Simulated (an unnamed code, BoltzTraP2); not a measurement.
# Strain and the band edges of CrAgO2

Aim: how do the band edges of CrAgO2 move and split under small strains? The cell was relaxed beforehand at this level; its volume lies 0.2 % over that of the starting entry.

Calculated with the unnamed code; DFT PBEsol+U, scalar-relativistic, plane waves, PAW.

## (1) Set-up

It takes space group R-3m (No. 166, trigonal). Conventional cell: a = 3.001 Å, b = 3.001 Å, c = 18.351 Å, α = 90.00°, β = 90.00°, γ = 120.00°. Nearest to Cr lie 6 O at 1.99 Å. Nearest to Ag lie 2 O at 2.07 Å. Nearest to O lie 3 Cr at 1.99 Å and 1 Ag at 2.07 Å. Farther neighbours and most contacts between anions are not listed.

## (2) Tight relaxation

The runs that follow take small differences, which need a base closer to rest than an ordinary relaxation gives.

input.yaml

```yaml
crystal:
  lattice:
    - [1.5003693385, 0.8662384762, 6.1171500687]
    - [-1.5003693385, 0.8662384762, 6.1171500687]
    - [0.0, -1.7324774482, 6.1171499985]
  atoms:
    - { symbol: Cr, position: [0.5, 0.5, 0.5], spin: 2.74 }
    - { symbol: Ag, position: [1.0, 0.0, 0.0] }
    - { symbol: O, position: [0.11288397, 0.11288397, 0.11288397] }
    - { symbol: O, position: [0.88711603, 0.88711603, 0.88711603] }
kpoints:
  mp_grid: { grid: [12, 12, 12] }
hamiltonian:
  xc: pbesol
  hubbard: { sites: [{ species: Cr, l: d, u_eff: 3.7 }] }
scf:
  occupations: { method: gaussian, width: 0.02 }
output:
  forces: true
  stress: true
  eigenvalues: true
  populations: true
magnetization:
  spin_polarized: true
relax:
  adjacent_minimum: "off"
  f_tol: 0.001
  max_steps: 60
  cell: { stress_tol: 0.01 }
```

Started as:

```bash
$ dft run input.yaml --threads 2 --pin off --max-ram 5120MiB --backend cpu --events-out ev --progress --plain --runs-dir out
```

Numbers of over 12 decimals in the logs are rounded to 6 here.

Output:

```text
[...]
- { symbol: Ag, position: [1.0, 0.0, 0.0] }
    - { symbol: O, position: [0.112884, 0.112884, 0.11288397] }
    - { symbol: O, position: [0.887116, 0.887116, 0.887116] }
--- Löwdin populations: 4 sites ---
  site symbol       q [e]    m [muB]
     0     Cr     12.7337     2.9960
     1     Ag     18.4679     0.0404
     2      O      6.8006    -0.0416
     3      O      6.8006    -0.0416
  spilling = 0.004380 (of n_electrons = 45.000000)
[key lines of the parts left out:]
SCF converged after 8 iterations
Magnetization: 3.0000 μB (24.0000 up, 21.0000 down)
Free energy (F): -11991.273611 eV
Fermi energy:    12.882773 eV
P = ⅓ Tr σ = 0.0025 GPa (0.025 kbar)
```

It took 24 s on 2 threads of AMD EPYC 9R45, shared host; peak memory 0.95 GiB.

Little changed from the start: no atom moved by 0.005 Å and no cell edge by 0.1 %.

Numbers from this step:

* free energy: -11991.2736 eV
* magnetization: 3.000 μB
* absolute magnetization: 3.235 μB
* site moments: 2.490, 0.001674, -0.04532, -0.04532 μB
* pressure: 0.002519 GPa
* energy per atom: -2997.8184 eV
* volume per atom: 11.93 Å³
* gap by spin: 1.621, 1.942 eV
* VBM k: 0.1667, -0.5, -0.25
* CBM k: 0.08333, 0.4167, 0.4167
* gap on the ground-state mesh: 1.621 eV
* direct gap on the ground-state mesh: 2.400 eV

## (3) Effective masses

The curvature is taken from levels at small steps around each extremum, in 13 directions and at two step lengths.

input.yaml, the sections that differ from step 2:

```yaml
scf:
  occupations: { method: gaussian, width: 0.01 }
  n_extra_bands: 10
output:
  eigenvalues: true
  populations: true
  eigenstates:
    kpoints:
      - [0.089850304, 0.41188791, 0.41188791]
      - [0.091760634, 0.409977581, 0.41188791]
      - [0.090953233, 0.412990839, 0.409682052]
      - [0.097638901, 0.419676508, 0.419676508]
      - [0.091981, 0.411316992, 0.410328133]
      - [0.090421222, 0.409757215, 0.413447688]
      - [0.096708481, 0.416044473, 0.41739528]
      - [0.085693741, 0.405029733, 0.40638054]
      [... 204 more points cut here ...]
checkpoint:
  read: start.run
  write: ck
  compress: false
  write_wavefunctions: false
  write_every: 100000
# crystal, kpoints, hamiltonian, magnetization: as in step 2
# relax: removed
```

Output:

```text
[...]
k-point 188 ↓: bands = [... 19 lower, 10.9525, 10.9525, 15.2776, 15.9453, 15.9453, 16.4985, 17.5605, 17.5605, ... 6 higher]
Occupation matrices written to <dir>
--- Löwdin populations: 4 sites ---
  site symbol       q [e]    m [muB]
     0     Cr     12.7337     2.9961
     1     Ag     18.4679     0.0404
     2      O      6.8006    -0.0416
     3      O      6.8006    -0.0416
  spilling = 0.004380 (of n_electrons = 45.000000)
[key lines of the parts left out:]
SCF converged after 2 iterations
Magnetization: 3.0000 μB (24.0000 up, 21.0000 down)
Free energy (F): -11991.273678 eV
Fermi energy:    12.882686 eV
```

It took 9.4 s on 2 threads; peak memory 0.8 GiB; 18 s of CPU time.

Numbers from this step:

| Property | Result |
| --- | --- |
| free energy | -11991.2737 eV |
| gap | 1.614 eV |
| least direct gap at the extrema | 2.364 eV |

Principal masses from central differences at 0.008 and 0.03 1/Å; none where several bands meet, where no mass tensor could be fitted or where the gap at the point is too small for a parabola; further search points (duplicates, points on the flank of a listed extremum, points without a mass tensor) are left out. Band extrema:

```
      band               point      k1      k2       k3  valleys in the zone  degeneracy  E - E_VBM (eV)  direct gap there (eV)  m1 (m_e)  m2 (m_e)  m3 (m_e)  DOS mass of one valley (m_e)  conductivity mass (m_e)  non-parabolicity (1/eV)
conduction    (0.09,0.41,0.41)  0.0899  0.4119   0.4119                    6           1           1.614                  2.364     0.526     0.625      1.02                         0.696                     0.67                        -
conduction                   Γ       0       0        0                    1           1           1.626                  3.111     0.279      1.48      1.49                          0.85                    0.608                        -
   valence  (-0.79,-0.5,-0.21)  0.2112    -0.5  -0.2112                    6           1               0                   3.12         -         -         -                             -                        -                        -
```

The refined gap is 1.614 eV, 7 meV under the value on the ground-state mesh, which misses an extremum.

## (4) Strained cell: uniform, +0.5 %

Uniform scaling of the cell gives the volume potentials and the stiffness against it.

The cell differs from the one that the last finished run ended in (a 6.358 → 6.390 Å, b 6.358 → 6.390 Å, c 6.358 → 6.390 Å).

input.yaml

```yaml
crystal:
  lattice:
    - [1.5078711852, 0.8705696686, 6.147735819]
    - [-1.5078711852, 0.8705696686, 6.147735819]
    - [0.0, -1.7411398354, 6.1477357485]
  atoms:
    - { symbol: Cr, position: [0.5, 0.5, 0.5], spin: 2.74 }
    - { symbol: Ag, position: [1.0, 0.0, 0.0] }
    - { symbol: O, position: [0.11288397, 0.11288397, 0.11288397] }
    - { symbol: O, position: [0.88711603, 0.88711603, 0.88711603] }
kpoints:
  mp_grid: { grid: [9, 9, 9] }
hamiltonian:
  xc: pbesol
  hubbard: { sites: [{ species: Cr, l: d, u_eff: 3.7 }] }
scf:
  occupations: { method: gaussian, width: 0.01 }
  n_extra_bands: 7
output:
  forces: true
  stress: true
  eigenvalues: true
  populations: true
  eigenstates:
    kpoints:
      - [-0.089850304, -0.41188791, -0.41188791]
      - [-0.41188791, -0.089850304, -0.41188791]
      - [-0.41188791, -0.41188791, -0.089850304]
      - [0.0, 0.0, 0.0]
      - [-0.211162308, 0.5, 0.211162308]
      - [-0.211162308, 0.211162308, 0.5]
      - [0.5, -0.211162308, 0.211162308]
  write_potential: true
  volumetric_format: npy
magnetization:
  spin_polarized: true
relax:
  adjacent_minimum: "off"
  f_tol: 0.002
  max_steps: 30
```

Output:

```text
[...]
- { symbol: Ag, position: [1.0, 0.0, -5.551115123125783e-17] }
    - { symbol: O, position: [0.113042, 0.113042, 0.113042] }
    - { symbol: O, position: [0.886958, 0.886958, 0.886958] }
--- Löwdin populations: 4 sites ---
  site symbol       q [e]    m [muB]
     0     Cr     12.7276     3.0058
     1     Ag     18.4698     0.0397
     2      O      6.8023    -0.0465
     3      O      6.8023    -0.0465
  spilling = 0.004399 (of n_electrons = 45.000000)
[key lines of the parts left out:]
SCF converged after 5 iterations
Magnetization: 3.0000 μB (24.0000 up, 21.0000 down)
Free energy (F): -11991.268207 eV
Fermi energy:    12.555085 eV
P = ⅓ Tr σ = -2.3867 GPa (-23.867 kbar)
```

It took 19 s on 2 threads; peak memory 0.69 GiB; 36 s of CPU time.

Hardly anything moved in the relaxation; the energy changed by under 0.2 meV an atom.

From the run's Fermi level; bands 1 to 45 are filled; both spin channels merged, filled and empty levels each in order. Levels at the listed points:

```
     k1       k2       k3  band 43 (eV)  band 44 (eV)  band 45 (eV)  band 46 (eV)  band 47 (eV)  band 48 (eV)
-0.0899  -0.4119  -0.4119        -2.033        -1.951        -1.529        0.8096         1.377         2.837
-0.4119  -0.0899  -0.4119        -2.033        -1.951        -1.529        0.8096         1.377         2.837
-0.4119  -0.4119  -0.0899        -2.033        -1.951        -1.529        0.8096         1.377         2.837
      0        0        0        -2.462        -2.462        -2.247        0.8048         1.242         2.979
-0.2112      0.5   0.2112        -1.928        -1.293       -0.7914         2.308         2.382         3.326
-0.2112   0.2112      0.5        -1.928        -1.293       -0.7914         2.308         2.382         3.326
    0.5  -0.2112   0.2112        -1.928        -1.293       -0.7914         2.308         2.382         3.326
```

The pressure is -2.39 GPa.

## (5) Strained cell: uniform, -0.5 %

The same strain reversed: the difference of the two runs gives the linear term.

The cell differs from the one that the last finished run ended in (a 6.390 → 6.326 Å, b 6.390 → 6.326 Å, c 6.390 → 6.326 Å).

input.yaml, as its differences from that of step 4:

```diff
@@ -2,5 +2,5 @@
   lattice:
-    - [1.5078711852, 0.8705696686, 6.147735819]
-    - [-1.5078711852, 0.8705696686, 6.147735819]
-    - [0.0, -1.7411398354, 6.1477357485]
+    - [1.4928674918, 0.8619072838, 6.0865643184]
+    - [-1.4928674918, 0.8619072838, 6.0865643184]
+    - [0.0, -1.7238150609, 6.0865642485]
   atoms:
```

Output:

```text
[...]
Crystal: 4 atoms, lattice volume = 46.990 Å³
Basis set: ecut = 420 eV, 903 PW (Γ), FFT grids on a1−a2, a2, −a2+a3, exchange–correlation on 40×90×40 points (8 copies of the dense FFT grid, shifted against one another)
Bands: 30, of which v1, the nominal top of the filled ones, is band 23 counted from 1 (22 counted from 0)
[...]
- { symbol: Ag, position: [1.0, -5.551115123125783e-17, 0.0] }
    - { symbol: O, position: [0.112732, 0.112732, 0.112732] }
    - { symbol: O, position: [0.887268, 0.887268, 0.887268] }
--- Löwdin populations: 4 sites ---
  site symbol       q [e]    m [muB]
     0     Cr     12.7400     2.9862
     1     Ag     18.4660     0.0411
     2      O      6.7989    -0.0367
     3      O      6.7989    -0.0367
  spilling = 0.004362 (of n_electrons = 45.000000)
[key lines of the parts left out:]
SCF converged after 5 iterations
Magnetization: 3.0000 μB (24.0000 up, 21.0000 down)
Free energy (F): -11991.267893 eV
Fermi energy:    13.201484 eV
P = ⅓ Tr σ = 2.5864 GPa (25.864 kbar)
```

Run time: 18 s. Hardware: 2 threads; peak memory 0.67 GiB; 35 s of CPU time.

No atom moved by 0.005 Å in the relaxation.

From the run's Fermi level; bands 1 to 45 are filled; both spin channels merged, filled and empty levels each in order. Levels at the listed points:

```
     k1       k2       k3  band 43 (eV)  band 44 (eV)  band 45 (eV)  band 46 (eV)  band 47 (eV)  band 48 (eV)
-0.0899  -0.4119  -0.4119        -2.139         -2.03        -1.573        0.8165         1.347          2.86
-0.4119  -0.0899  -0.4119        -2.139         -2.03        -1.573        0.8165         1.347          2.86
-0.4119  -0.4119  -0.0899        -2.139         -2.03        -1.573        0.8165         1.347          2.86
      0        0        0        -2.643        -2.643        -2.325        0.8436          1.33         3.001
-0.2112      0.5   0.2112        -1.977        -1.337       -0.8109         2.329         2.429         3.264
-0.2112   0.2112      0.5        -1.977        -1.337       -0.8109         2.329         2.429         3.264
    0.5  -0.2112   0.2112        -1.977        -1.337       -0.8109         2.329         2.429         3.264
```

The pressure is 2.59 GPa.

## (6) Strained cell: along x, +0.5 %

A stretch along x gives the potentials and stresses for that axis.

input.yaml, as its differences from that of step 5:

```diff
@@ -2,5 +2,5 @@
   lattice:
-    - [1.4928674918, 0.8619072838, 6.0865643184]
-    - [-1.4928674918, 0.8619072838, 6.0865643184]
-    - [0.0, -1.7238150609, 6.0865642485]
+    - [1.5078711852, 0.8662384762, 6.1171500687]
+    - [-1.5078711852, 0.8662384762, 6.1171500687]
+    - [0.0, -1.7324774482, 6.1171499985]
   atoms:
```

Output:

```text
[...]
Crystal: 4 atoms, lattice volume = 47.940 Å³
Basis set: ecut = 420 eV, 919 PW (Γ), FFT grids on a1−a2, a2, −a2+a3, exchange–correlation on 48×90×48 points (8 copies of the dense FFT grid, shifted against one another)
Bands: 30, of which v1, the nominal top of the filled ones, is band 23 counted from 1 (22 counted from 0)
[...]
- { symbol: Ag, position: [1.000000, 0.0, 0.0] }
    - { symbol: O, position: [0.112567, 0.112567, 0.113819] }
    - { symbol: O, position: [0.887433, 0.887433, 0.886181] }
--- Löwdin populations: 4 sites ---
  site symbol       q [e]    m [muB]
     0     Cr     12.7315     3.0000
     1     Ag     18.4685     0.0398
     2      O      6.8013    -0.0434
     3      O      6.8013    -0.0434
  spilling = 0.004385 (of n_electrons = 45.000000)
[key lines of the parts left out:]
SCF converged after 3 iterations
Magnetization: 3.0000 μB (24.0000 up, 21.0000 down)
Free energy (F): -11991.272733 eV
Fermi energy:    12.781126 eV
P = ⅓ Tr σ = -0.7104 GPa (-7.104 kbar)
```

The job ended after 40 s (2 threads; peak memory 1 GiB).

Hardly anything moved in the relaxation; the energy changed by under 0.2 meV an atom.

From the run's Fermi level; bands 1 to 45 are filled; both spin channels merged, filled and empty levels each in order. Levels at the listed points:

```
     k1       k2       k3  band 43 (eV)  band 44 (eV)  band 45 (eV)  band 46 (eV)  band 47 (eV)  band 48 (eV)
-0.0899  -0.4119  -0.4119        -2.075        -1.996        -1.568        0.8052         1.369         2.831
-0.4119  -0.0899  -0.4119        -2.075        -1.996        -1.568        0.8052         1.369         2.831
-0.4119  -0.4119  -0.0899        -2.065        -1.998        -1.555        0.8093         1.377         2.831
      0        0        0        -2.554        -2.529        -2.275        0.8307         1.273         2.974
-0.2112      0.5   0.2112        -1.956        -1.309       -0.8025         2.293         2.388         3.301
-0.2112   0.2112      0.5        -1.975        -1.311       -0.8112         2.309         2.359         3.285
    0.5  -0.2112   0.2112        -1.956        -1.309       -0.8025         2.293         2.388         3.301
```

## (7) Strained cell: along x, -0.5 %

The opposite sign, so that central differences cancel the even orders.

input.yaml, as its differences from that of step 6:

```diff
@@ -2,4 +2,4 @@
   lattice:
-    - [1.5078711852, 0.8662384762, 6.1171500687]
-    - [-1.5078711852, 0.8662384762, 6.1171500687]
+    - [1.4928674918, 0.8662384762, 6.1171500687]
+    - [-1.4928674918, 0.8662384762, 6.1171500687]
     - [0.0, -1.7324774482, 6.1171499985]
```

Output:

```text
[...]
Crystal: 4 atoms, lattice volume = 47.463 Å³
Basis set: ecut = 420 eV, 907 PW (Γ), FFT grids on a1−a2, a2, −a2+a3, exchange–correlation on 40×90×48 points (8 copies of the dense FFT grid, shifted against one another)
Bands: 30, of which v1, the nominal top of the filled ones, is band 23 counted from 1 (22 counted from 0)
[...]
- { symbol: Ag, position: [1.0, 5.551115123125783e-17, 0.0] }
    - { symbol: O, position: [0.113213, 0.113213, 0.111922] }
    - { symbol: O, position: [0.886787, 0.886787, 0.888078] }
--- Löwdin populations: 4 sites ---
  site symbol       q [e]    m [muB]
     0     Cr     12.7359     2.9921
     1     Ag     18.4673     0.0410
     2      O      6.7999    -0.0398
     3      O      6.7999    -0.0398
  spilling = 0.004377 (of n_electrons = 45.000000)
[key lines of the parts left out:]
SCF converged after 3 iterations
Magnetization: 3.0000 μB (24.0000 up, 21.0000 down)
Free energy (F): -11991.272641 eV
Fermi energy:    12.976400 eV
P = ⅓ Tr σ = 0.7365 GPa (7.365 kbar)
```

The job ended after 39 s (2 threads; peak memory 1 GiB).

No atom moved by 0.005 Å in the relaxation.

From the run's Fermi level; bands 1 to 45 are filled; both spin channels merged, filled and empty levels each in order. Levels at the listed points:

```
     k1       k2       k3  band 43 (eV)  band 44 (eV)  band 45 (eV)  band 46 (eV)  band 47 (eV)  band 48 (eV)
-0.0899  -0.4119  -0.4119        -2.104        -1.993        -1.541        0.8135          1.35         2.858
-0.4119  -0.0899  -0.4119        -2.104        -1.993        -1.541        0.8135          1.35         2.858
-0.4119  -0.4119  -0.0899        -2.114        -1.989        -1.554        0.8097         1.342         2.857
      0        0        0        -2.581        -2.556        -2.304        0.8116         1.291         2.994
-0.2112      0.5   0.2112        -1.956        -1.327       -0.8064         2.336         2.417         3.284
-0.2112   0.2112      0.5        -1.936        -1.324       -0.7979         2.321         2.444         3.299
    0.5  -0.2112   0.2112        -1.956        -1.327       -0.8064         2.336         2.417         3.284
```

## (8) Strained cell: along z, +0.5 %

A stretch along z gives the potentials and stresses for that axis.

input.yaml, as its differences from that of step 7:

```diff
@@ -2,5 +2,5 @@
   lattice:
-    - [1.4928674918, 0.8662384762, 6.1171500687]
-    - [-1.4928674918, 0.8662384762, 6.1171500687]
-    - [0.0, -1.7324774482, 6.1171499985]
+    - [1.5003693385, 0.8662384762, 6.147735819]
+    - [-1.5003693385, 0.8662384762, 6.147735819]
+    - [0.0, -1.7324774482, 6.1477357485]
   atoms:
```

Output:

```text
[...]
Crystal: 4 atoms, lattice volume = 47.940 Å³
Basis set: ecut = 420 eV, 915 PW (Γ), FFT grids on a1−a2, a2, −a2+a3, exchange–correlation on 48×90×48 points (8 copies of the dense FFT grid, shifted against one another)
Bands: 30, of which v1, the nominal top of the filled ones, is band 23 counted from 1 (22 counted from 0)
[...]
- { symbol: O, position: [0.112844, 0.112844, 0.112844] }
    - { symbol: O, position: [0.887156, 0.887156, 0.887156] }
--- Löwdin populations: 4 sites ---
  site symbol       q [e]    m [muB]
     0     Cr     12.7320     2.9978
     1     Ag     18.4687     0.0409
     2      O      6.8009    -0.0429
     3      O      6.8009    -0.0429
  spilling = 0.004391 (of n_electrons = 45.000000)
[key lines of the parts left out:]
SCF converged after 5 iterations
Magnetization: 3.0000 μB (24.0000 up, 21.0000 down)
Free energy (F): -11991.272059 eV
Fermi energy:    12.738469 eV
P = ⅓ Tr σ = -1.0129 GPa (-10.129 kbar)
```

It took 14 s on 2 threads; peak memory 0.68 GiB; 27 s of CPU time.

From the run's Fermi level; bands 1 to 45 are filled; both spin channels merged, filled and empty levels each in order. Levels at the listed points:

```
     k1       k2       k3  band 43 (eV)  band 44 (eV)  band 45 (eV)  band 46 (eV)  band 47 (eV)  band 48 (eV)
-0.0899  -0.4119  -0.4119        -2.059        -1.937        -1.502        0.8241         1.362         2.873
-0.4119  -0.0899  -0.4119        -2.059        -1.937        -1.502        0.8241         1.362         2.873
-0.4119  -0.4119  -0.0899        -2.059        -1.937        -1.502        0.8241         1.362         2.873
      0        0        0        -2.479        -2.479        -2.267         0.795         1.268         3.008
-0.2112      0.5   0.2112        -1.905          -1.3       -0.7803         2.351         2.439         3.329
-0.2112   0.2112      0.5        -1.905          -1.3       -0.7803         2.351         2.439         3.329
    0.5  -0.2112   0.2112        -1.905          -1.3       -0.7803         2.351         2.439         3.329
```

[end of part 1 of 2]

[Launcher and loader lines and one remark on files are left out of these logs.]

[Logs are printed without paths, hosts, clocks, repeated set-up lines and the standing remarks that a program may print on its own settings, such as how far it seeks lower states.]

[Hosts, paths, dates, database ids (printed as entryN), source tags and the programs' standing remarks are cut or masked in the printed files.]
